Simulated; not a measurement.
# The antisite Si_Li (site 2) in Li2Si2O5 (Ccc2) at charge +2

Wanted: the geometry of Si_Li (site 2) at charge +2 in Li2Si2O5 (Ccc2), and the states that it brings. We take a cell of 72 host atoms with 1 Li taken out and 1 Si put in.

Main program and level: unnamed code; plane-wave PAW DFT, LDA; relaxation and single points of a defect supercell at fixed charge in a uniform background.

## 1. Set-up

The cell holds 72 atoms: 15 Li, 17 Si and 40 O. Cell: a = 9.450 Å, b = 11.469 Å, c = 7.798 Å, α = 111.6°, β = 90.0°, γ = 90.0°. It derives from Li2Si2O5 (space group Ccc2). Nearest the centre at fractional (0.452, 0.604, 0.114): Si20 at 0.00 Å, O46 at 1.89 Å, O30 at 1.90 Å, O72 at 1.90 Å, O68 at 2.00 Å, Li3 at 2.40 Å, O66 at 2.84 Å, Li19 at 2.88 Å. The cell carries charge +2.

As a file:

```xyz
72
Lattice="0.0000 0.0000 9.4501 -11.4688 0.0000 0.0000 2.8672 -7.2513 0.0000" Properties=species:S:1:pos:R:3 pbc="T T T"
Li    1.9984   -6.4271    1.9117
Li   -0.8688   -0.8242    4.2743
Li   -1.9984   -6.4271    4.2743
Li   -4.8656   -0.8242    1.9117
Si    0.8991   -5.1176    4.2787
Si   -3.7663   -2.1338    4.2787
Si   -0.8991   -5.1176    1.9162
Si   -1.9681   -2.1338    1.9162
O    -1.9116   -6.2326    2.3835
O    -4.7788   -1.0188    0.0209
O    -1.4336   -3.6257    2.2002
O    -0.9556   -1.0188    2.3835
O     1.4336   -3.6257    4.5627
O    -2.3073   -1.9768    0.3132
O     0.5599   -5.2745    2.6757
O    -3.4271   -1.9768    2.6757
O    -0.5599   -5.2745    0.3132
O     1.9116   -6.2326    0.0209
Li   -3.7360   -6.4271    1.9117
Si   -6.6032   -0.8242    4.2743
Li   -7.7328   -6.4271    4.2743
Li  -10.6000   -0.8242    1.9117
Si   -4.8353   -5.1176    4.2787
Si   -9.5007   -2.1338    4.2787
Si   -6.6335   -5.1176    1.9162
Si   -7.7025   -2.1338    1.9162
O    -7.6460   -6.2326    2.3835
O   -10.5132   -1.0188    0.0209
O    -7.1680   -3.6257    2.2002
O    -6.6900   -1.0188    2.3835
O    -4.3008   -3.6257    4.5627
O    -8.0418   -1.9768    0.3132
O    -5.1746   -5.2745    2.6757
O    -9.1615   -1.9768    2.6757
O    -6.2943   -5.2745    0.3132
O    -3.8228   -6.2326    0.0209
Li    1.9984   -6.4271    6.6368
Li   -0.8688   -0.8242    8.9993
Li   -1.9984   -6.4271    8.9993
Li   -4.8656   -0.8242    6.6368
Si    0.8991   -5.1176    9.0037
Si   -3.7663   -2.1338    9.0037
Si   -0.8991   -5.1176    6.6412
Si   -1.9681   -2.1338    6.6412
O    -1.9116   -6.2326    7.1085
O    -4.7788   -1.0188    4.7460
O    -1.4336   -3.6257    6.9253
O    -0.9556   -1.0188    7.1085
O     1.4336   -3.6257    9.2878
O    -2.3073   -1.9768    5.0383
O     0.5599   -5.2745    7.4008
O    -3.4271   -1.9768    7.4008
O    -0.5599   -5.2745    5.0383
O     1.9116   -6.2326    4.7460
Li   -3.7360   -6.4271    6.6368
Li   -6.6032   -0.8242    8.9993
Li   -7.7328   -6.4271    8.9993
Li  -10.6000   -0.8242    6.6368
Si   -4.8353   -5.1176    9.0037
Si   -9.5007   -2.1338    9.0037
Si   -6.6335   -5.1176    6.6412
Si   -7.7025   -2.1338    6.6412
O    -7.6460   -6.2326    7.1085
O   -10.5132   -1.0188    4.7460
O    -7.1680   -3.6257    6.9253
O    -6.6900   -1.0188    7.1085
O    -4.3008   -3.6257    9.2878
O    -8.0418   -1.9768    5.0383
O    -5.1746   -5.2745    7.4008
O    -9.1615   -1.9768    7.4008
O    -6.2943   -5.2745    5.0383
O    -3.8228   -6.2326    4.7460
```

Known beforehand: the electronic dielectric constant, (2.54, 2.55, 2.58), and the static one, (4.89, 4.83, 5.42), computed on the host (DFPT, LDA).

The cell's shortest repeat is 7.8 Å.

The total moment is held at 1 μB.

## 2. Relaxation, LDA

Each atom starts 0.03 Å or so off its site in a random direction. Forces are taken at one point at (¼, ¼, ¼). The cell holds 2 electrons fewer than the neutral one, with a uniform background that keeps it neutral on the whole. The electron count is odd, so at least one spin is unpaired; this run locks the moment at 1 μB.

qp2_M1.relax/input.yaml

```yaml
crystal:
  lattice:
    - [0.0, 0.0, 4.72505637]
    - [-5.73440358, 0.0, 0.0]
    - [2.86720179, -7.25132004, 0.0]
  atoms:
    - { symbol: Li, position: [0.40459393, 0.09467187, 0.88633699] }
    - { symbol: Li, position: [0.90459393, 0.20833488, 0.11366301] }
    - { symbol: Li, position: [0.90459393, 0.79166512, 0.88633699] }
    - { symbol: Li, position: [0.40459393, 0.90532813, 0.11366301] }
    - { symbol: Si, position: [0.90553177, 0.19607674, 0.70574114] }
    - { symbol: Si, position: [0.90553177, 0.80392326, 0.29425886] }
    - { symbol: Si, position: [0.40553177, 0.5096644, 0.70574114] }
    - { symbol: Si, position: [0.40553177, 0.4903356, 0.29425886] }
    - { symbol: O, position: [0.50443221, 0.76311, 0.85950602] }
    - { symbol: O, position: [0.00443221, 0.90360398, 0.14049398] }
    - { symbol: O, position: [0.46564433, 0.5, 0.5] }
    - { symbol: O, position: [0.50443221, 0.23689, 0.14049398] }
    - { symbol: O, position: [0.96564433, 0.0, 0.5] }
    - { symbol: O, position: [0.06628727, 0.53867543, 0.27261196] }
    - { symbol: O, position: [0.56628727, 0.26606347, 0.72738804] }
    - { symbol: O, position: [0.56628727, 0.73393653, 0.27261196] }
    - { symbol: O, position: [0.06628727, 0.46132457, 0.72738804] }
    - { symbol: O, position: [0.00443221, 0.09639602, 0.85950602] }
  supercell: [2, 2, 1]
  defects: [{ substitution: { at: 19, symbol: Si } }]
total_charge: 2
basis:
  ecutwfc: 420
  xc_grid: 2
hamiltonian:
  xc: lda
kpoints:
  mp_grid: { grid: [1, 1, 1], shift: [0.25, 0.25, 0.25] }
magnetization:
  spin_polarized: true
  initial_magnetization: 1
  spin_locking: { lock_magnetization: hard }
scf:
  occupations: { method: fixed }
  max_iter: 80
output:
  forces: true
  charged_corrections: { epsilon: [2.54, 2.55, 2.58], static_epsilon: [4.89, 4.83, 5.42] }
relax:
  f_tol: 0.03
  max_steps: 80
  random_displacement: { amplitude: 0.03, seed: 554 }
checkpoint:
  write: "../qp2_M1.relax.run"
  compress: false
  write_wavefunctions: true
  write_every: 100000
```

Started as:

```console
dft run input.yaml --threads 2 --pin off --max-ram 3768MiB --backend cpu --events-out ev --progress --plain --runs-dir out
```

Numbers of over 12 decimals in the logs are rounded to 6 here.

The log of the run:

```text
[... repeated set-up lines and file paths are left out, and long positions are rounded to six places ...]
Engine: dft, aarch64-unknown-linux-gnu
Pseudopotentials: kind: paw
Pseudopotential: Li, paw, valence charge 3, recommended cutoff 420 eV (normal), Li.paw
Pseudopotential: Si, paw, valence charge 4, recommended cutoff 420 eV (normal), Si.paw
Pseudopotential: O, paw, valence charge 6, recommended cutoff 420 eV (normal), O.paw
Functional definition: SPW92
  exchange = slater_x
  correlation = pw_c
Crystal: 72 atoms, lattice volume = 785.909 Å³
Basis set: ecut = 420 eV, 15371 PW (Γ), exchange–correlation on 128×160×108 points (8 copies of the dense FFT grid, shifted against one another)
Bands: 248, of which v1, the nominal top of the filled ones, is band 176 counted from 1 (175 counted from 0)
Symmetry: 1 space group operations
k-points: 1
Non-local potential: Li, projectors of the file, l = 0: 3, l = 1: 2, l = 2: 1
Non-local potential: Si, projectors of the file, l = 0: 2, l = 1: 2, l = 2: 2
Non-local potential: O, projectors of the file, l = 0: 2, l = 1: 2, l = 2: 1
PAW form: soft (Blöchl's): semilocal exchange-correlation on the pseudo side does not see the compensation charge
PAW frozen core: Si, regenerated for the run's functional, and the local potential with it (the file was generated under x = pbe(κ = 0.804, μ = 0.219515), c = pbe(β = 0.066725))
PAW frozen core: O, regenerated for the run's functional, and the local potential with it (the file was generated under x = pbe(κ = 0.804, μ = 0.219515), c = pbe(β = 0.066725))
PAW one-centre angular grid: Li, 110 points (default); XC on 64 Gauss nodes
PAW one-centre angular grid: Si, 110 points (default); XC on 64 Gauss nodes
PAW one-centre angular grid: O, 110 points (default); XC on 64 Gauss nodes
Initial density: superposition of atomic densities (chi_scale 0.1, normalization cell, long waves kept (reshape's long-wave potential 0.41 eV rms))
Starting moments: Σ|m| = 1 μB on 72 of 72 sites
Initial wavefunctions: pseudopotential atomic-orbital guess
Functional: x = slater, c = lda
SCF iter   1: F=—  HF=-35731.454831 eV  |F-HF|=—  |Δ(HF+E_count)|=         —  Δρ=6.19e-2 (↑6.10e-2 ↓6.19e-2)  dr2=1.47e2  dr2_m=1.64e-1  M=1.000 μB ∫|m|=1.030 μB  β_m=0.30  ethr=3.10e-3  ⟨swp⟩=5.0  Hψ=1598  notcnv=0  defer=140
preconditioner: auto → Resta (q_TF=auto, 2.385 Å⁻¹)  ε∞=2.8  [insulator: Δε(μ)=2.340 eV  Ē_g=17.633 eV  n_scr=182 (ndim 8)  ℏωp=23.7 eV  f_vac=0.002  ε∞_Penn≈2.8]
spin=Collinear: Resta preconditioning applied to the charge; magnetization (m = ρ↑ − ρ↓) channel mixes plain (no charge-response kernel on spin).
SCF iter   2: F=—  HF=-35696.468994 eV  |F-HF|=—  |Δ(HF+E_count)|=    3.50e1  Δρ=2.86e-2 (↑2.77e-2 ↓2.86e-2)  dr2=4.17e1  dr2_m=9.17e-2  M=1.000 μB ∫|m|=1.027 μB  β_m=0.43  ethr=3.10e-3  ⟨swp⟩=3.0  Hψ=850  notcnv=0  defer=139
SCF iter   3: F=—  HF=-35683.806242 eV  |F-HF|=—  |Δ(HF+E_count)|=    1.27e1  Δρ=1.27e-2 (↑1.26e-2 ↓1.27e-2)  dr2=5.65e0  dr2_m=2.07e-2  M=1.000 μB ∫|m|=1.115 μB  β_m=0.64  ethr=3.10e-3  ⟨swp⟩=3.0  Hψ=742  notcnv=0  defer=138
SCF iter   4: F=—  HF=-35681.736547 eV  |F-HF|=—  |Δ(HF+E_count)|=    2.07e0  Δρ=2.51e-3 (↑2.51e-3 ↓2.48e-3)  dr2=2.49e-1  dr2_m=6.82e-4  M=1.000 μB ∫|m|=1.052 μB  β_m=0.71  ethr=1.61e-3  ⟨swp⟩=3.5  Hψ=788  notcnv=0  defer=141
SCF iter   5: F=—  HF=-35681.703793 eV  |F-HF|=—  |Δ(HF+E_count)|=   3.28e-2  Δρ=1.92e-3 (↑1.84e-3 ↓1.92e-3)  dr2=8.92e-2  dr2_m=1.46e-4  M=1.000 μB ∫|m|=1.041 μB  β_m=0.64  ethr=7.10e-5  ⟨swp⟩=3.0  Hψ=712  notcnv=0  defer=141
SCF iter   6: F=—  HF=-35681.687304 eV  |F-HF|=—  |Δ(HF+E_count)|=   1.65e-2  Δρ=3.95e-4 (↑3.95e-4 ↓3.79e-4)  dr2=3.08e-3  dr2_m=3.58e-5  M=1.000 μB ∫|m|=1.038 μB  β_m=0.79  ethr=2.54e-5  ⟨swp⟩=2.0  Hψ=660  notcnv=0  defer=141
SCF iter   7: F=—  HF=-35681.689208 eV  |F-HF|=—  |Δ(HF+E_count)|=   1.90e-3  Δρ=1.06e-4 (↑1.05e-4 ↓1.06e-4)  dr2=2.87e-4  dr2_m=8.70e-7  M=1.000 μB ∫|m|=1.038 μB  β_m=0.82  ethr=8.76e-7  ⟨swp⟩=2.0  Hψ=600  notcnv=0  defer=141
SCF iter   8: F=—  HF=-35681.689285 eV  |F-HF|=—  |Δ(HF+E_count)|=   7.78e-5  Δρ=8.10e-5 (↑8.10e-5 ↓8.01e-5)  dr2=1.54e-4  dr2_m=1.31e-7  M=1.000 μB ∫|m|=1.038 μB  β_m=0.68  ethr=8.18e-8  ⟨swp⟩=2.0  Hψ=678  notcnv=0  defer=141
SCF iter   9: F=-35681.689258 eV  HF=-35681.689257 eV  |F-HF|=9.90e-7  |Δ(HF+E_count)|=   2.85e-5  Δρ=1.14e-5 (↑1.14e-5 ↓1.13e-5)  dr2=3.18e-6  dr2_m=3.42e-8  M=1.000 μB ∫|m|=1.038 μB  ethr=6.41e-9  ⟨swp⟩=2.0  Hψ=1501  notcnv=0
SCF 1 converged in 9 iterations: F = -35681.689258 eV  dr2 = 3.18e-6
  greatest PAW one-centre occupation: 1.000 electrons in one spin orbital (limit 2), on the Li atom at site 2 (counted from 0), in its partial waves of l = 0
relax step   1: F+E_penalty+E_count = -35681.68925787 eV  Δ(F+E_penalty+E_count) = +0.000e0 eV  max|allowed force component| = 4.520e0 eV/Å  Δτ_max = 0.0000 Å  (9 SCF iters, dr2 threshold 2.25e-5 eV, accepted)
[... the SCF cycles and remarks between the steps are left out from here to the last step ...]
relax step   2: F+E_penalty+E_count = -35683.20329851 eV  Δ(F+E_penalty+E_count) = -1.514e0 eV  max|allowed force component| = 2.799e0 eV/Å  Δτ_max = 0.0880 Å  (6 SCF iters, dr2 threshold 1.00e-4 eV, accepted)
relax step   3: F+E_penalty+E_count = -35684.19794000 eV  Δ(F+E_penalty+E_count) = -9.946e-1 eV  max|allowed force component| = 8.224e-1 eV/Å  Δτ_max = 0.2000 Å  (7 SCF iters, dr2 threshold 1.00e-4 eV, accepted)
relax step   4: F+E_penalty+E_count = -35684.37376330 eV  Δ(F+E_penalty+E_count) = -1.758e-1 eV  max|allowed force component| = 4.942e-1 eV/Å  Δτ_max = 0.2000 Å  (7 SCF iters, dr2 threshold 5.84e-5 eV, accepted)
relax step   5: F+E_penalty+E_count = -35684.54435875 eV  Δ(F+E_penalty+E_count) = -1.706e-1 eV  max|allowed force component| = 2.539e-1 eV/Å  Δτ_max = 0.1045 Å  (6 SCF iters, dr2 threshold 2.11e-5 eV, accepted)
relax step   6: F+E_penalty+E_count = -35684.56453817 eV  Δ(F+E_penalty+E_count) = -2.018e-2 eV  max|allowed force component| = 1.591e-1 eV/Å  Δτ_max = 0.0140 Å  (5 SCF iters, dr2 threshold 1.70e-5 eV, accepted)
relax step   7: F+E_penalty+E_count = -35684.43030781 eV  Δ(F+E_penalty+E_count) = +1.342e-1 eV  max|allowed force component| = 4.261e-1 eV/Å  Δτ_max = 0.1945 Å  (8 SCF iters, dr2 threshold 6.68e-6 eV, rejected (line search))
relax step   8: F+E_penalty+E_count = -35684.58128146 eV  Δ(F+E_penalty+E_count) = -1.674e-2 eV  max|allowed force component| = 8.240e-2 eV/Å  Δτ_max = 0.0197 Å  (9 SCF iters, accepted)
[...]
relax step  16: F+E_penalty+E_count = -35684.60178971 eV  Δ(F+E_penalty+E_count) = +1.124e-2 eV  max|allowed force component| = 2.368e-1 eV/Å  Δτ_max = 0.0993 Å  (10 SCF iters, rejected (line search))
relax step  17: F+E_penalty+E_count = -35684.63225317 eV  Δ(F+E_penalty+E_count) = -1.922e-2 eV  max|allowed force component| = 1.232e-1 eV/Å  Δτ_max = 0.0496 Å  (9 SCF iters, accepted)
relax step  18: F+E_penalty+E_count = -35684.61377228 eV  Δ(F+E_penalty+E_count) = +1.848e-2 eV  max|allowed force component| = 2.038e-1 eV/Å  Δτ_max = 0.1000 Å  (8 SCF iters, dr2 threshold 2.85e-6 eV, rejected (line search))
relax step  19: F+E_penalty+E_count = -35684.63823906 eV  Δ(F+E_penalty+E_count) = -5.986e-3 eV  max|allowed force component| = 3.866e-2 eV/Å  Δτ_max = 0.0488 Å  (9 SCF iters, accepted)
SCF iter   1: F=—  HF=-35684.638622 eV  |F-HF|=—  |Δ(HF+E_count)|=         —  Δρ=2.83e-4 (↑2.67e-4 ↓2.83e-4)  dr2=1.76e-3  dr2_m=2.58e-5  M=1.000 μB ∫|m|=1.033 μB  β_m=0.30  ethr=4.78e-6  ⟨swp⟩=5.0  Hψ=979  notcnv=0  defer=141
SCF iter   2: F=—  HF=-35684.638336 eV  |F-HF|=—  |Δ(HF+E_count)|=   2.86e-4  Δρ=1.93e-4 (↑1.83e-4 ↓1.93e-4)  dr2=8.02e-4  dr2_m=1.28e-5  M=1.000 μB ∫|m|=1.033 μB  β_m=0.58  ethr=5.01e-7  ⟨swp⟩=1.0  Hψ=512  notcnv=0  defer=141
SCF iter   3: F=—  HF=-35684.638117 eV  |F-HF|=—  |Δ(HF+E_count)|=   2.19e-4  Δρ=5.60e-5 (↑5.23e-5 ↓5.60e-5)  dr2=7.52e-5  dr2_m=5.84e-7  M=1.000 μB ∫|m|=1.033 μB  β_m=0.55  ethr=2.28e-7  ⟨swp⟩=2.0  Hψ=709  notcnv=0  defer=135
SCF iter   4: F=—  HF=-35684.638716 eV  |F-HF|=—  |Δ(HF+E_count)|=   5.99e-4  Δρ=1.53e-5 (↑1.53e-5 ↓1.52e-5)  dr2=5.30e-6  dr2_m=1.45e-8  M=1.000 μB ∫|m|=1.033 μB  β_m=0.77  ethr=2.14e-8  ⟨swp⟩=2.0  Hψ=710  notcnv=0  defer=135
SCF iter   5: F=—  HF=-35684.638716 eV  |F-HF|=—  |Δ(HF+E_count)|=   3.55e-7  Δρ=8.59e-6 (↑8.25e-6 ↓8.59e-6)  dr2=1.68e-6  dr2_m=1.92e-9  M=1.000 μB ∫|m|=1.033 μB  β_m=0.64  ethr=1.51e-9  ⟨swp⟩=2.0  Hψ=710  notcnv=0  defer=135
iter 6 did not close the SCF: its close was put off for a magnetic moment that had not settled (scf_convergence_deferred on its scf_iter line)
SCF iter   6: F=-35684.638715 eV  HF=-35684.638715 eV  |F-HF|=2.55e-8  |Δ(HF+E_count)|=   3.96e-7  Δρ=2.33e-6 (↑2.33e-6 ↓2.32e-6)  dr2=9.66e-8  dr2_m=8.85e-10  M=1.000 μB ∫|m|=1.033 μB  β_m=0.80  ethr=2.85e-11  ⟨swp⟩=2.5  Hψ=1481  notcnv=0
SCF iter   7: F=-35684.638715 eV  HF=-35684.638715 eV  |F-HF|=8.10e-9  |Δ(HF+E_count)|=   1.72e-9  Δρ=8.46e-7 (↑8.23e-7 ↓8.46e-7)  dr2=1.88e-8  dr2_m=6.40e-11  M=1.000 μB ∫|m|=1.033 μB  ethr=2.75e-11  ⟨swp⟩=2.0  Hψ=1163  notcnv=0
SCF 20 converged in 7 iterations: F = -35684.638715 eV  dr2 = 1.88e-8
relax step  20: F+E_penalty+E_count = -35684.63871522 eV  Δ(F+E_penalty+E_count) = -4.762e-4 eV  max|allowed force component| = 2.318e-2 eV/Å  Δτ_max = 0.0125 Å  (7 SCF iters, accepted)
NSCF: frozen V_eff on 1 k-points
the band table was solved once a step of the walk had ended and its energy, with any forces and stress, was formed, with the checks that follow a solve (2582 applications of the Hamiltonian). They found nothing against the state; [...]
SCF converged after 7 iterations
Stability checked in part: among states of this total moment the steps that led to this state did not find it unstable. No probe was made; neither looks for a lower state of another moment (fixed_total_moment; see scf.lower_state_search)
Magnetization: 1.0000 μB (176.0000 up, 175.0000 down)
Absolute magnetization: 1.0349 μB (∫|ρ↑−ρ↓|, with the PAW one-centre terms)
Spin contamination: 0.0011 ħ² per cell (⟨S²⟩ above its minimum at these occupations)
Per-site moments (μB) at R_I (Å): [(5.11712977539805e-6, 0.784517), (6.669726454206655e-5, 0.785096), (0.000225102, 0.740001), [... 69 left out ...]
Free energy (F): -35684.638715 eV
Harris-Foulkes:  -35684.638715 eV  (|F-HF|=8.10e-9)
Internal energy: -35684.638715 eV  (E = F + TS)
E sigma→0 (E₀):  -35684.638715 eV
Fermi energy:    5.534162 (↑ 5.534162, ↓ 3.051045) eV
--- Per-component energies (eV) ---
  E_band       = -2349.010369
  E_kinetic    = 8190.871266
  E_local      = -20372.926386  (includes V_loc(G=0)·N_el)
  E_nonlocal   = 1940.000093
  E_hartree    = 7202.130739
  E_xc         = -4015.577293
  E_vxc        = -4771.917321  (∫ρ·V_xc dr)
  E_paw        = -14467.825547  (= ΣΔE_a)
  E_vpaw       = -1739.398886  (= ΣTr[D̂ρ^β])
  E_aug_tail   = 0.104246  (compensation charges beyond the density's cutoff)
  E_ewald      = -14166.726316
  E_core_change = 5.310482  (= ΣΔE_core)
  E_smearing   = -0.000000  (= −TS)
  E_closure    = -0.000000  (closes the sum)
  E_deformation_potential = 27.226236  (in the stress; not in F)
  Σ components = -35684.638715   (vs F -35684.638715, Δ=0.00e0)
--- Forces (eV/Å), atoms counted from 1 ---
  atom   1  Li     0.00005224     0.00117077    -0.00302855
  atom   2  Li    -0.00606079     0.00375512    -0.00329614
  atom   3  Li     0.00154729     0.00510880    -0.01688631
  [... 15 atoms left out ...]
  atom  19  Li     0.00810696    -0.00243930    -0.01593877
  atom  20  Si     0.02080862     0.00697136     0.00174178
  [... 5 atoms left out ...]
  atom  26  Si    -0.00719865    -0.00811935     0.00374608
  [... 3 atoms left out ...]
  atom  30  O      0.00649977     0.00182959     0.00262786
  [... 15 atoms left out ...]
  atom  46  O     -0.00126122    -0.00714239    -0.00339867
  [... 8 atoms left out ...]
  atom  55  Li    -0.00581051     0.00032690     0.00487959
  [... 10 atoms left out ...]
  atom  66  O      0.01170147     0.01164977    -0.00991172
  [... 1 atom left out ...]
  atom  68  O     -0.00782047     0.00017738    -0.00363276
  [... 3 atoms left out ...]
  atom  72  O     -0.01906720     0.00717989     0.00577026
  max |Σ_I F_I| component: 1.26e-5 eV/Å
--- Charged-cell corrections in eV (Makov–Payne, q = +2.000 e, ε = [4.890, 4.830, 5.420]) ---
  F (periodic)     = -35684.638715  (uncorrected; the corrections below are reported, never added to it)
  E_corr1          = +1.713996  (monopole, q²α_M/2ε̄L, of the cell on which ε is isotropic)
  F Makov-Payne    = -35682.924719  (F + E_corr1; no measured alignment; for a localised charge, not one spread in a band: unchecked)
  no potential alignment in this run, which stands beside a crystal: run the host's input off dft write-host-input, and read the two finished runs by dft place-levels (neither reads a slab, a wire or a sheet, whose cell leaves a vacuum)
--- Band table (eV) ---
  k-point 0 ↑: bands = ["-38.4800", "-38.2019", "-38.1739", "-38.1220", [... 240 left out ...] "14.8197", "14.9328", "14.9984", "15.0644"]
  k-point 0 ↓: bands = ["-38.4789", "-38.2023", "-38.1725", "-38.1225", [... 240 left out ...] "14.8736", "14.9572", "15.0258", "15.0814"]
--- Relaxed structure (20 steps of the walk, 15 accepted, 0 SCFs on fresh bases) ---
  F+E_penalty+E_count = -35684.63871522 eV   max|allowed force component| = 2.318e-2 eV/Å
  atoms:
    - { symbol: Li, position: [0.200142, 0.048528, 0.885713] }
    - { symbol: Li, position: [0.456900, 0.099488, 0.102978] }
    - { symbol: Li, position: [0.437808, 0.377352, 0.869146] }
    [... 15 atoms left out ...]
    - { symbol: Li, position: [0.191414, 0.541261, 0.870481] }
    - { symbol: Si, position: [0.458717, 0.601504, 0.101196] }
    [... 5 atoms left out ...]
    - { symbol: Si, position: [0.211003, 0.749156, 0.296867] }
    [... 3 atoms left out ...]
    - { symbol: O, position: [0.279192, 0.621679, 0.135246] }
    [... 15 atoms left out ...]
    - { symbol: O, position: [0.484438, 0.468767, 0.144954] }
    [... 8 atoms left out ...]
    - { symbol: Li, position: [0.720502, 0.543264, 0.883120] }
    [... 10 atoms left out ...]
    - { symbol: O, position: [0.724226, 0.620388, 0.143094] }
    [... 1 atom left out ...]
    - { symbol: O, position: [0.537421, 0.796968, 0.332580] }
    [... 3 atoms left out ...]
    - { symbol: O, position: [0.485718, 0.542121, 0.867127] }
```

The job ended after 8.2 min (2 threads of Arm Neoverse V2, shared host; peak memory 2.2 GiB; 16 min of CPU time).

Step by step:

| step | energy less that of the first step (eV) | largest force component (eV/Å) |
| --- | --- | --- |
| 1 | 0.0000 | 4.5200 |
| 2 | -1.5140 | 2.7991 |
| 3 | -2.5087 | 0.8224 |
| 4 | -2.6845 | 0.4942 |
| 5 | -2.8551 | 0.2539 |
| 6 | -2.8753 | 0.1591 |
| 7 | -2.7411 | 0.4261 |
| 8 | -2.8920 | 0.0824 |
| 9 | -2.8892 | 0.1034 |
| 10 | -2.9006 | 0.0578 |
| 11 | -2.9020 | 0.1041 |
| 12 | -2.9051 | 0.0838 |
| 13 | -2.9092 | 0.0791 |
| 14 | -2.9238 | 0.2846 |
| 15 | -2.8517 | 0.5186 |
| 16 | -2.9125 | 0.2368 |
| 17 | -2.9430 | 0.1232 |
| 18 | -2.9245 | 0.2038 |
| 19 | -2.9490 | 0.0387 |
| 20 | -2.9495 | 0.0232 |

Relaxation steps 7, 9, 15, 16, 18 were tried and not accepted.

The atoms that moved most (Å, from the sites as typed, ahead of the random displacement, the mean shift of all atoms taken out):

| atom | dx | dy | dz | length |
| --- | --- | --- | --- | --- |
| O68 | -0.148 | -0.435 | 0.039 | 0.461 |
| O13 | -0.381 | 0.056 | -0.056 | 0.389 |
| O66 | -0.017 | -0.019 | -0.266 | 0.267 |
| O30 | -0.055 | 0.038 | 0.254 | 0.262 |
| O46 | -0.184 | -0.033 | -0.169 | 0.253 |
| Li3 | 0.160 | 0.124 | -0.138 | 0.245 |
| O50 | -0.145 | 0.172 | 0.016 | 0.225 |
| O47 | -0.064 | -0.018 | -0.181 | 0.193 |

The largest force component ends at 0.0232 eV/Å, within the tolerance of 0.03 eV/Å. The energy fell by 2.95 eV, counted from the randomly displaced start.

Neighbours of Si20 at the end:

| atom | distance (Å) |
| --- | --- |
| O46 | 1.696 |
| O72 | 1.716 |
| O30 | 1.720 |
| O68 | 2.421 |
| O66 | 2.529 |
| Li3 | 2.550 |
| Li55 | 2.936 |
| Si26 | 2.962 |
| Si62 | 2.983 |

[end of part 1 of 2]

[Logs are printed without paths, hosts, clocks, repeated set-up lines and the standing remarks that a program may print on its own settings, such as how far it seeks lower states.]

[Hosts, paths, dates, database ids (printed as entryN), source tags and the programs' standing remarks are cut or masked in the printed files.]

[A defect's name tells the site on which it was built; relaxed atoms can leave that site.]

[For some hosts the program warned that the k-mesh of the response run may be too coarse for force constants and the static dielectric constant; such warnings are not shown here.]
